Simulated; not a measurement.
# Charge state +1 of V_Ga in Ga2O3 (R-3c), part 2 of 2

How does the lattice of Ga2O3 (R-3c) respond to V_Ga at charge +1, and which states lie at the filling edge? The model is a cell of 80 host atoms with 1 Ga taken out.

Plane-wave PAW DFT, PBEsol; relaxation and single points of a defect supercell at fixed charge in a uniform background.

So far: The starting structure; Relaxing the atoms, PBEsol.

## Step 3: Single point

Level of this step: plane-wave PAW DFT, PBEsol; single point of a charged defect supercell on the structure relaxed with PBEsol; PAW set soft_1.

Defect states can disperse in a cell of this size, so the energy is taken again at a 2×2×2 shifted mesh, on the relaxed structure. This run also reports how far each state near the gap is spread.

The sampling is now a 2×2×2 shifted mesh.

Input file qp1.point/input.yaml:

```yaml
crystal:
  checkpoint: "../qp1.relax.run"
  host: checkpoint
total_charge: 1
basis:
  ecutwfc: 420
  xc_grid: 2
hamiltonian:
  xc: pbesol
  pseudopotentials: { kind: paw, paw: { folder: soft_1 }, xc_functional: pbe }
kpoints:
  mp_grid: { grid: [2, 2, 2], shift: [0.5, 0.5, 0.5] }
scf:
  occupations: { method: fermi_dirac, width: 0.01 }
  max_iter: 60
output:
  forces: true
  eigenvalues: true
  charged_corrections:
    epsilon: [4.48, 4.48, 4.34]
    static_epsilon: [13.08, 13.08, 18.82]
    defect_position: [0.572138, 0.572138, 0.572138]
  eigenstates: { localisation: true }
  populations: true
  band_densities: [{ bands: [v1, v1] }, { bands: [c1, c1] }]
  write_density: true
  write_potential: true
  volumetric_format: npy
  elf: true
checkpoint:
  read: "../qp1.relax.run"
  write: "../qp1.point.run"
  compress: false
  write_wavefunctions: false
  write_every: 100000
```

Run with:

```console
dft run input.yaml --threads 8 --pin off --max-ram 15073MiB --backend cpu --events-out ev --progress --plain --runs-dir out
```

Numbers of over 12 decimals in the logs are rounded to 6 here.

Log:

```text
[...]
crystal.checkpoint: the structure is that of <dir>, a `relax` run, at its step 6: its result, under pbesol at a charge of 1 e; 79 atoms read, 0 with a starting moment; crystal.structure_sha256 for this input is
[...]
Crystal: 79 atoms, lattice volume = 776.784 Å³
Basis set: ecut = 420 eV, 15215 PW (Γ), exchange–correlation on 144×144×144 points (8 copies of the dense FFT grid, shifted against one another)
Bands: 424, of which v1, the nominal top of the filled ones, is band 345 counted from 1 (344 counted from 0)
Symmetry: 1 space group operations
[...]
k-points: 4 of 8 (time reversal used)
[...]
Stability of the state it starts from, as read at its close in the unpolarized treatment: not read negative (Ritz values of 1 − χ₀K, real part plus size of imaginary part, from 1.0 to 1.1, by its mixing steps under no symmetry)
[...]
iter 1 solved again at ethr=1.78e-4 eV; its pass at ethr=3.10e-3 eV (dr2=1.23e0 eV) is discarded
[...]
SCF iter  11: F=-142989.821698 eV  HF=-142989.821698 eV  |F-HF|=8.19e-8  |Δ(HF+E_count)|=   3.34e-8  Δρ=3.05e-6  dr2=9.11e-8  ethr=1.45e-11  ⟨swp⟩=9.8  Hψ=10960  notcnv=0
SCF 1 converged in 11 iterations: F = -142989.821698 eV  dr2 = 9.11e-8
[...]
SCF converged after 11 iterations
Free energy (F): -142989.821698 eV
[...]
Internal energy: -142989.811086 eV  (E = F + TS)
E sigma→0 (E₀):  -142989.816392 eV
Entropy (-TS):   -0.010611 eV (-0.134 meV/atom)
Fermi energy:    8.500775 eV
[...]
--- Forces (eV/Å), atoms counted from 1 ---
  atom   1  Ga     0.00325889     0.00070486     0.04939095
  atom   2  Ga     0.00428183     0.00076239     0.03629410
  [... 8 atoms left out ...]
  atom  11  Ga     0.04110967     0.11104616    -0.07533801
  [... 9 atoms left out ...]
  atom  21  Ga     0.07357499    -0.09040939    -0.07419115
  [... 13 atoms left out ...]
  atom  35  O      0.02241521    -0.00934556     0.03351995
  [... 3 atoms left out ...]
  atom  39  O     -0.02227312    -0.03415927    -0.06317380
  [... 1 atom left out ...]
  atom  41  Ga    -0.11475117    -0.01722066    -0.07822919
  [... 15 atoms left out ...]
  atom  57  O     -0.00107237     0.02878954     0.03874664
  [... 2 atoms left out ...]
  atom  60  O      0.04424342    -0.00581372    -0.06876432
  [... 5 atoms left out ...]
  atom  66  O     -0.01864396    -0.01892437     0.03469494
  [... 1 atom left out ...]
  atom  68  O     -0.01264579     0.03434061    -0.06641358
  [... 4 atoms left out ...]
  atom  73  Ga     0.00055200     0.00167738    -0.11507227
  [... 6 atoms left out ...]
  max |Σ_I F_I| component: 1.17e-4 eV/Å
[...]
F Makov-Payne    = n/a  (the rows are of the electrons' constant alone; dft place-levels tells what screens the charge)
[...]
--- Band table (eV) ---
[...]
[... further k-points left out ...]
--- Löwdin populations: 79 sites ---
  site symbol       q [e]
     0     Ga     11.9609
     1     Ga     11.9663
  [... 8 atoms left out ...]
    10     Ga     11.9537
  [... 9 atoms left out ...]
    20     Ga     11.9538
  [... 13 atoms left out ...]
    34      O      6.5129
  [... 3 atoms left out ...]
    38      O      6.5558
  [... 1 atom left out ...]
    40     Ga     11.9537
  [... 15 atoms left out ...]
    56      O      6.5128
  [... 2 atoms left out ...]
    59      O      6.5559
  [... 5 atoms left out ...]
    65      O      6.5128
  [... 1 atom left out ...]
    67      O      6.5553
  [... 4 atoms left out ...]
    72     Ga     11.9600
  [... 6 atoms left out ...]
  spilling = 0.002466 (of n_electrons = 690.000000)
--- Band densities, each state counted as filled ---
  window                                       electrons  max residual (eV)  cut levels
  bands: [v1, v1]                               2.000000             2.0e-9           0
  bands: [c1, c1]                               2.000000             7.8e-8           0
```

Run time: 94 s. Hardware: 8 threads of Arm Neoverse V1, shared host; peak memory 6.1 GiB.

Reading the cycles: dr2 is the Hartree energy of the density residual (eV), the measure of convergence; HF is the Harris–Foulkes estimate of the energy, which meets the free energy F at convergence.

Under PBEsol at a 2×2×2 shifted mesh the largest force component on this structure is 0.12 eV/Å, so it isn't at rest in these settings.

From eigenstates.tsv, first k-point; energies on the run's zero. The participation number counts the atoms that a state is spread over, of 79; bands count from 0.

```tsv
spin	band	energy (eV)	occupation	participation	largest share on	share
both	339	8.331	2.00	40.7	O67	0.05
both	340	8.344	2.00	44.3	O59	0.04
both	341	8.373	2.00	36.3	O74	0.05
both	342	8.429	2.00	23.6	O39	0.08
both	343	8.439	2.00	32.9	O60	0.07
both	344	8.461	1.96	15.3	O68	0.14
both	345	8.535	0.06	11.8	O66	0.15
both	346	8.579	0.00	17.5	O35	0.10
both	347	11.859	0.00	78.0	Ga3	0.02
both	348	13.652	0.00	78.1	Ga2	0.02
both	349	14.753	0.00	66.0	Ga14	0.03
```

Under PBEsol at the first k-point of a 2×2×2 shifted mesh, the highest filled state is spread over 15 of 79 atoms, and the lowest empty one, 0.07 eV above it, is spread over 12 of 79 atoms.

Löwdin populations of the atoms near the centre, and their excess over far atoms of the same element, which can also hold differences between inequivalent host sites (the log counts sites from 0):

```tsv
atom	distance from the centre (Å)	electrons	excess
O35	2.11	6.513	-0.113
O57	2.11	6.513	-0.113
O66	2.11	6.513	-0.113
O39	2.23	6.556	-0.070
O60	2.24	6.556	-0.070
O68	2.24	6.555	-0.070
Ga73	2.74	11.960	-0.009
Ga11	2.85	11.954	-0.015
```

Smooth density of the highest filled band in the ac plane at fractional y = 0.572, through the centre, with atoms of Ga and O within 0.45 Å of it.

Ten steps, logarithmic in the rise over the least value, from '_' (0.00 × 1e-2 Å⁻³) to '@' (4.06 × 1e-2 Å⁻³), each cell a mean:
```
________..::..________..::::..____......::::..______________
______..::====--..__..--++**++--....::--==++==::______..____
______..--++##**==....::++%%%%##++..::++**####++::__..::::..
--::__..::==**##++::..::==**@@@@%%==::==##%%%%**==....==++++
++==::____::::====--..::++##%%%%%%**::..++****++==..__--++**
++==--..________....__..==##@@@@##++::__..----::::..__..--++
::::::..________________..==**####++::__________________....
____________......______....::======--::--::::--..__________
__..______....::::..__..............::--++++==++==::________
..====::__....::----......::....____..--++++++****==..__..__
__--++==..__....----::....::::....____..--======++==::____..
____....________......____............__..::::::::--::..____
________________________________..::----::..________..______
______..----::..________......____::==++**++--..____________
..____..==++==--::______::--==--....--**%%%%**==..__..::::..
--::____::++++==--..____::==****==..::==**##%%##==....==++++
**++--..__::------..____::--++##**--....--++%%%%**--..--**##
**++==::____........____..--++====--..__..--++##**==....--++
------..__________________..--==--..________::====--..__..::
......____......______________..::..____............________
__..______..--::..______________....____::--==--..__________
__----..__..::--::..__......__..====::__..--====--..________
__::==--____....::..............--++==....::::----..________
______..____________________....__..::______........________
```
Columns run along a (10.7 Å), rows up along c (10.7 Å). Atoms in or near the plane, at fractional coordinates: Ga at (0.07, 0.07), O at (0.22, 0.37), O at (0.48, 0.28), Ga at (0.07, 0.57), O at (0.22, 0.87), Ga at (0.58, 0.07), O at (0.74, 0.36), O at (0.98, 0.28), O at (0.73, 0.87), O at (0.97, 0.78).

Smooth density of the lowest empty band in the ac plane at fractional y = 0.572, through the centre, with atoms of Ga and O within 0.45 Å of it.

Ten steps, logarithmic in the rise over the least value, from '_' (0.00 × 1e-2 Å⁻³) to '@' (6.92 × 1e-2 Å⁻³), each cell a mean:
```
________________________....________......__________________
______..::::::..______..--==--::____::------::..____________
..____..--++++==::____..--****++--__..==****++--..____..::::
==::____::==++**==..__..::==####++::__--**##**==::____..--++
++==::____..::----::__..--++++**++--..__--====--::____..--==
----::..________....____::==**##++--..____........______::--
::::..____________________::==++++--..____________________..
__..________________......__..::--::....::......____________
__________..::::::____..::....______..::--------::..________
__::--..____::----::__..::::::..______..--==----==::________
__..--::____..::----....::::::..________..::--::----..______
______..________..::..____..::..........__............______
____________________________......::======::________________
______....::..____________..____..--++####**--______________
______..::==++--..______..::--::__::++##@@@@**::______....__
....____..--++++--..____..--++++--..::++%%@@##++--____::--..
==--::______::----..____..::++##**--....::--##%%**--__..----
++++--..________....____..::--==++==..____::++##**==::__..--
------..____________________::::::::..______::==++--::____..
__....__________________________________....__......________
__________......________________________..----::____________
__::--..____..::::....__________::--..__..::----..__________
__..--::______..::::..__________..--::____..::::..__________
________________......______________..______________________
```
Columns run along a (10.7 Å), rows up along c (10.7 Å). Atoms in or near the plane, at fractional coordinates: Ga at (0.07, 0.07), O at (0.22, 0.37), O at (0.48, 0.28), Ga at (0.07, 0.57), O at (0.22, 0.87), Ga at (0.58, 0.07), O at (0.74, 0.36), O at (0.98, 0.28), O at (0.73, 0.87), O at (0.97, 0.78).

ELF in the ac plane at fractional y = 0.572, through the centre, with atoms of Ga and O within 0.45 Å of it. It is the smooth field of the valence electrons, not physical close to the nuclei.

Ten even steps from '_' (0.01) to '@' (0.81), each cell a mean:
```
__..::------::..__....__________..::::----::..__....________
____::**%%%%##==..__....::--::____::++%%%%##==..__....::::..
==....++@@@@@@@@**::..::++%%%%++....==@@@@@@@@**::..::++##**
@@++..::**@@@@@@@@++..::**@@@@@@**::..**@@@@@@@@++..::**@@@@
@@@@++..::**%%@@@@##::..==%%@@@@@@**..::++@@@@@@##....++@@@@
@@@@##--....--++**++::__..++%%@@@@##--....--++**++..__::**@@
####**::......::::..______..--**##++::............______..==
::::::....::::::....__________..::..__..::::::....______....
..........==**++--..__________________..--++++==::____......
..______..--##%%##==..__________________::**%%##++..__....::
..______....--**##**::____________________::++****::____....
......__......::====::______________________..::--::______..
__..::::----::____....______________::--::..____....________
____::**%%%%##==..__....::::..____..==##%%##==..__....::::..
==....++@@@@@@@@**....::++####==..__--%%@@@@@@**::..::++##**
@@++..::##@@@@@@@@++..::##@@@@@@**....**@@@@@@@@++..::##@@@@
@@@@**..::**%%@@@@##....++@@@@@@@@**..::**@@@@@@%%::..++@@@@
@@@@%%--..::--++**==..__::**@@@@@@%%--..::==**%%##--__::**@@
##%%**--....::::::..______::==##%%**--......::----..____::++
::::::....::::::....______....::::::....::::......______....
..........==++++--..____................==++==--..____......
..______..--**%%##==..__..::....______..--**%%##--..__..::..
..______....--**##**::____......______....--**##++..__..::::
..............::--==::______........__......::--==::______..
```
Columns run along a (10.7 Å), rows up along c (10.7 Å). Atoms in or near the plane, at fractional coordinates: Ga at (0.07, 0.07), O at (0.22, 0.37), O at (0.48, 0.28), Ga at (0.07, 0.57), O at (0.22, 0.87), Ga at (0.58, 0.07), O at (0.74, 0.36), O at (0.98, 0.28), O at (0.73, 0.87), O at (0.97, 0.78).

From the caveats of place-levels on the PBEsol run of this state at a 2×2×2 shifted mesh, each cut to its opening words:

- charge +1: it parts from the run at its places by a charge that spreads by about 3.5 Å along one vector (1.4 Å or more is wide), by its potential at epsilon [4.48, 4.48, [...]
- charge +1: its displacements don't fall off away from the defect: farther atoms stand 0.028 Å off the host's places

## Step 4: What came out

* charge: +1
* total moment: none, the run has no spin polarisation
* energy over the lowest state of this charge, uncorrected: 0.36 eV
* energy gained in the first finished relaxation of this state as set up: 2.27 eV, from the randomly displaced start
* largest displacement from the ideal sites: 0.19 Å
* atoms nearest to the centre: O 2.11, O 2.11, O 2.11, O 2.23, O 2.24, O 2.24 Å
* highest filled state at the first k-point: spread over 15 of 79 atoms
* lowest empty state at the first k-point: 0.07 eV above it, spread over 12 of 79 atoms

At charge +1 the cell relaxes by 2.27 eV from its start (a figure that depends in part on that start) in its first finished relaxation; after the last one (PBEsol) atoms stand up to 0.19 Å from the ideal sites; at the first k-point the highest filled state is spread over 15 of 79 atoms and the lowest empty one lies 0.07 eV above it. place-levels (PBEsol) holds charge +1 at 2 μB (lowest) and 0 μB (0.31 eV over the lowest), and puts (+1/0) at -0.07 eV above the valence top, with a gap of 2.70 eV. Another run of this charge, with another spin or start, lies 0.36 eV lower under PBEsol at a 2×2×2 shifted mesh, so this is not the ground state. The energy fell by 2.274 eV from the randomly displaced start; against the sites as typed, O66 ends farthest off, by 0.19 Å, once the mean shift is taken out. Keep in mind: PBEsol makes the gap too small and tends to spread out bound carriers; force components of up to 0.12 eV/Å remain in a run at the final settings.

[Logs are printed without paths, hosts, clocks, repeated set-up lines and the standing remarks that a program may print on its own settings, such as how far it seeks lower states.]

[Hosts, paths, dates, database ids (printed as entryN), source tags and the programs' standing remarks are cut or masked in the printed files.]

[A defect's name tells the site on which it was built; relaxed atoms can leave that site.]

[For some hosts the program warned that the k-mesh of the response run may be too coarse for force constants and the static dielectric constant; such warnings are not shown here.]
